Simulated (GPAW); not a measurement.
# Boron arsenide: rise of the dielectric function from a bootstrap long-range kernel, at zero frequency and at 2.978 eV

## What is wanted

Optical layers and reflectance models in zincblende boron arsenide need a dielectric function. The random-phase approximation (RPA) leaves out the attraction between the excited electron and its hole, which moves oscillator strength to lower energy and so raises the dielectric function below the edge. This memo estimates the rise from a kernel $-\alpha/q^2$ whose strength follows from the screening itself.

"Zero frequency" here means the electronic response with the ions held still. "Below the edge" means below the direct gap. The fundamental gap of BAs is indirect and smaller, so a real crystal already absorbs weakly, with the help of phonons, at the photon energy used here.

## The model

In Hartree atomic units, let $v_0=4\pi/q^2$ be the long-range Coulomb term and $\bar v$ the Coulomb interaction without it. The response to the macroscopic field obeys

$$\bar\chi=\chi_0+\chi_0(\bar v+f_{xc})\bar\chi,\qquad \varepsilon=1-v_0\bar\chi_{00}.$$

All quantities are matrices in the reciprocal-lattice vectors, and the subscript 00 marks the head, the element with both vectors zero. Moving the $\bar v$ term to the left and multiplying by $(1-\chi_0\bar v)^{-1}$ gives

$$\bar\chi=\bar\chi_{RPA}+\bar\chi_{RPA}\,f_{xc}\,\bar\chi,\qquad \bar\chi_{RPA}=(1-\chi_0\bar v)^{-1}\chi_0 .$$

The first approximation is to let $f_{xc}=-\alpha/q^2$ act on the head alone, with the same $\alpha$ at every frequency. The matrix product then has a single term, and for the head, without further approximation,

$$\frac{1}{\bar\chi_{00}}=\frac{1}{\bar\chi_{RPA,00}}+\frac{\alpha}{q^2}.$$

Since $\bar\chi_{00}=-(\varepsilon-1)q^2/4\pi$, and likewise in the RPA, $q^2$ cancels:

$$\varepsilon-1=\frac{\varepsilon_{RPA}-1}{1-\dfrac{\alpha}{4\pi}(\varepsilon_{RPA}-1)} .$$

The second approximation is the bootstrap condition $f_{xc}=\varepsilon^{-1}(0)/\chi_0(0)$, a prescription and not a theorem. With $x=\varepsilon_{RPA}(0)-1$ and $x_0=\varepsilon_{IP}(0)-1$, where IP denotes independent particles (the comparison table writes $\varepsilon_0$ for $\varepsilon_{IP}(0)$), the head of $\chi_0$ is $-x_0q^2/4\pi$, so

$$\frac{\alpha}{4\pi}=\frac{1}{\varepsilon(0)\,x_0}.$$

Inserting this at zero frequency gives $(\varepsilon-1)(x_0\varepsilon-x)=x\,x_0\,\varepsilon$, or

$$x_0\varepsilon^2-b\,\varepsilon+x=0,\qquad b=x+x_0+x\,x_0 .$$

At $\varepsilon=1$ the left side equals $-x\,x_0$, which is negative, so exactly one root lies above 1. That larger root is the one wanted.

The roots add up to $b/x_0$ and their product is $x/x_0$. The smaller root is therefore $x/(x_0\varepsilon)$, and the rise is

$$\varepsilon(0)-\varepsilon_{RPA}(0)=\frac{x}{x_0}\left(1-\frac{1}{\varepsilon(0)}\right).$$

For strong screening the rise tends to $x/x_0$. It tends to one unit only if local fields are ignored in the kernel, $x_0\approx x$. That shortcut turns the quadratic into $(\varepsilon-1)^2=\varepsilon x$.

## Input

| quantity | symbol | value | unit | origin |
| --- | --- | --- | --- | --- |
| origin of the cell | $\text{cell}$ | measured (diffraction) | – | structure |
| k-point mesh of the calculation | $\mathbf{k}$ | 16×16×16 | – | setting of the run |
| cutoff for local fields | $E_{LF}$ | 60 | eV | setting of the run |
| Lorentzian broadening of the spectrum | $\eta$ | 0.1 | eV | setting of the run |
| least direct gap on the mesh, scissors shift included | $E_g^{dir}$ | 4.271 | eV | computed [1] |
| scissors shift in both calculations | $\Delta$ | 1 | eV | chosen condition |
| static RPA dielectric constant with local fields | $\varepsilon_{RPA}(0)$ | 8.234 | – | computed [2] |
| photon energy below the edge | $E_b$ | 2.978 | eV | chosen condition |
| RPA ε₁ there | $\varepsilon_{RPA}(E_b)$ | 10.22 | – | computed [2] |
| static constant without local fields (independent particles) | $\varepsilon_{IP}(0)$ | 8.731 | – | computed [2] |

[1] Computed: GPAW 26.7.0, DFT, LDA, plane-wave PAW (GPAW data sets), scalar-relativistic, bands on a dense mesh at fixed density.

[2] Computed: GPAW 26.7.0, DFT, LDA, plane-wave PAW (GPAW data sets), scalar-relativistic, linear-response TDDFT, optical limit.

## Working at zero frequency

The two susceptibilities are

$$x=8.234-1=7.234,\qquad x_0=8.731-1=7.731 .$$

The shortcut $x_0\approx x$ gives

$$\varepsilon^{(1)}(0)=1+\frac{x}{2}+\sqrt{\frac{x^2}{4}+x}=1+\frac{7.234}{2}+4.507=9.124 .$$

With $x_0$ kept,

$$b=7.234+7.731+7.234\times7.731=70.89,$$

$$\varepsilon(0)=\frac{b+\sqrt{b^2-4x\,x_0}}{2x_0}=\frac{70.89+\sqrt{70.89^2-223.7}}{2\times7.731}=\frac{70.89+69.29}{2\times7.731}=9.066 .$$

The rise over the RPA is

$$\delta\varepsilon=9.066-8.234=0.832,$$

about a tenth of the RPA constant. The kernel strength, a pure number in these units, is

$$\alpha=\frac{4\pi}{\varepsilon(0)\,x_0}=\frac{4\pi}{9.066\times7.731}=0.179 .$$

## Working below the direct edge

At $E_b=2.978$ eV the same $\alpha$ acts on a larger RPA susceptibility:

$$\frac{\alpha}{4\pi}(\varepsilon_{RPA}-1)=\frac{0.179\times(10.22-1)}{4\pi}=0.1313,$$

$$\varepsilon(E_b)=1+\frac{10.22-1}{1-0.1313}=1+\frac{10.22-1}{0.8687}=11.61 .$$

The rise is $11.61-10.22=1.39$, about 14 % of the RPA value. With absorption neglected, the refractive index is

$$n(E_b)=\sqrt{11.61}=3.407,$$

roughly 7 % above its RPA value, because the square root halves a small relative change.

A bound exciton would appear as a zero of the denominator, which requires

$$\varepsilon_c=1+\frac{4\pi}{\alpha}=1+\frac{4\pi}{0.179}=71.2 .$$

This is seven times the RPA value at 2.978 eV. Below the direct edge $\varepsilon_{RPA}$ grows with photon energy, so no pole lies at or below 2.978 eV. Closer to the edge a pole is unlikely, since $\varepsilon_{RPA}$ stays finite at a three-dimensional band edge.

| quantity | estimate | reference | unit | estimate less reference |
| --- | --- | --- | --- | --- |
| static constant, against the full matrix solution with the kernel on all reciprocal-lattice vectors | 9.066 | 9.073 (a) | – | −0.0070 (−0.1 %) |
| static constant with ε₀ ≈ ε_RPA, same reference | 9.124 | 9.073 (a) | – | +0.051 (+0.6 %) |
| rise over the RPA | 0.832 | 0.839 (a) | – | −0.0070 (−0.8 %) |
| ε₁ below the edge | 11.61 | 11.62 (a) | – | −0.010 (−0.1 %) |

(a) Full calculation, as in [2].

## The answer and its doubt

Within this model the kernel raises the dielectric function by 0.83 at zero frequency and by 1.4 at 2.978 eV.

The reference is a computed matrix solution with the kernel on all reciprocal-lattice vectors, not a measurement. It shares the model's electronic structure and type of kernel, so the agreement tests the head-only algebra and not the physics of BAs. The total constants agree closely partly because the RPA value is an input. The rise is the stricter test, and it comes out 0.8 % low.

The sign and size of that miss can be argued. At finite reciprocal-lattice vectors a kernel of the same Coulomb form weakens the interaction behind the local fields by $\alpha/4\pi$, about one part in seventy. Local fields lower the constant by $8.731-8.234=0.497$. One seventieth of this is about 0.007, and restoring it raises the constant, as the reference requires.

The shortcut errs the other way. It puts the smaller RPA susceptibility in the kernel's denominator, makes $\alpha$ too large, and overshoots the reference by 0.051.

For a real crystal the larger doubt lies in the inputs and in the bootstrap prescription. The scissors shift of 1 eV is a chosen value. A larger shift raises the transition energies and lowers $\varepsilon_{RPA}$. The static rise hardly feels this, because it depends only on $x/x_0$ and weakly on $1/\varepsilon$. The total constant and the values near the edge feel it directly.

## What would do better

A Bethe–Salpeter calculation on quasiparticle bands would replace both the scissors shift and the prescription for $\alpha$. On the experimental side, the refractive index of a good crystal below its indirect gap, extrapolated to low photon energy, would test the static electronic constant. Ellipsometry through the direct edge would test the redistribution of strength.

## Range of validity

- **Frequency:** the static result applies well above the optical phonon frequencies and far below the direct gap. At lower frequencies the lattice adds its own polarization, a small one in so weakly polar a crystal. At the direct edge $\varepsilon$ becomes complex, and a single static $\alpha$ can't produce a series of bound states.
- **Temperature:** the formula holds while thermal energy is small against the gap. Heating enters through the inputs, as the gaps shrink and phonon-assisted absorption grows.
- **Doping:** the crystal must be nearly free of carriers. Otherwise a Drude response takes over at low frequency, and carrier screening weakens the electron-hole attraction.
- **Size:** the sample must be thick enough to have bulk bands and bulk screening. In films of a few atomic layers the long-range interaction no longer has the form $4\pi/q^2$, and a response theory for the layer is needed.
- **Coupling:** $(\alpha/4\pi)(\varepsilon_{RPA}-1)$ must stay well below 1. As it approaches 1, the electron-hole problem has to be solved explicitly.

Wall times in the study that this comes from, which may hold more runs than are used here (GPAW, LDA, BAs, 2 atoms, cutoff 450 eV), on shared hosts:

| run | k-mesh | local-field cutoff | hardware | runs | wall time |
| --- | --- | --- | --- | --- | --- |
| SCF | 8×8×8 | – | 1 thread of Intel Xeon at 2.80GHz (Skylake/Cascade Lake) | 1 | 10 s |
| states at fixed density | 18×18×18 | – | 1 thread of Arm Neoverse V1 | 1 | 56 s |
| states at fixed density | 16×16×16 | – | 1 thread of Intel Xeon at 2.80GHz (Skylake/Cascade Lake) | 1 | 71 s |
| dielectric function | 16×16×16 | 60 eV | 1 thread of Intel Xeon at 2.80GHz (Skylake/Cascade Lake) | 2 | 19 to 20 s each |

Each time is that of one step. Some steps read the files of earlier runs, which need not all be listed here.

[Starting structures of one or more of these runs were taken from the Crystallography Open Database.]
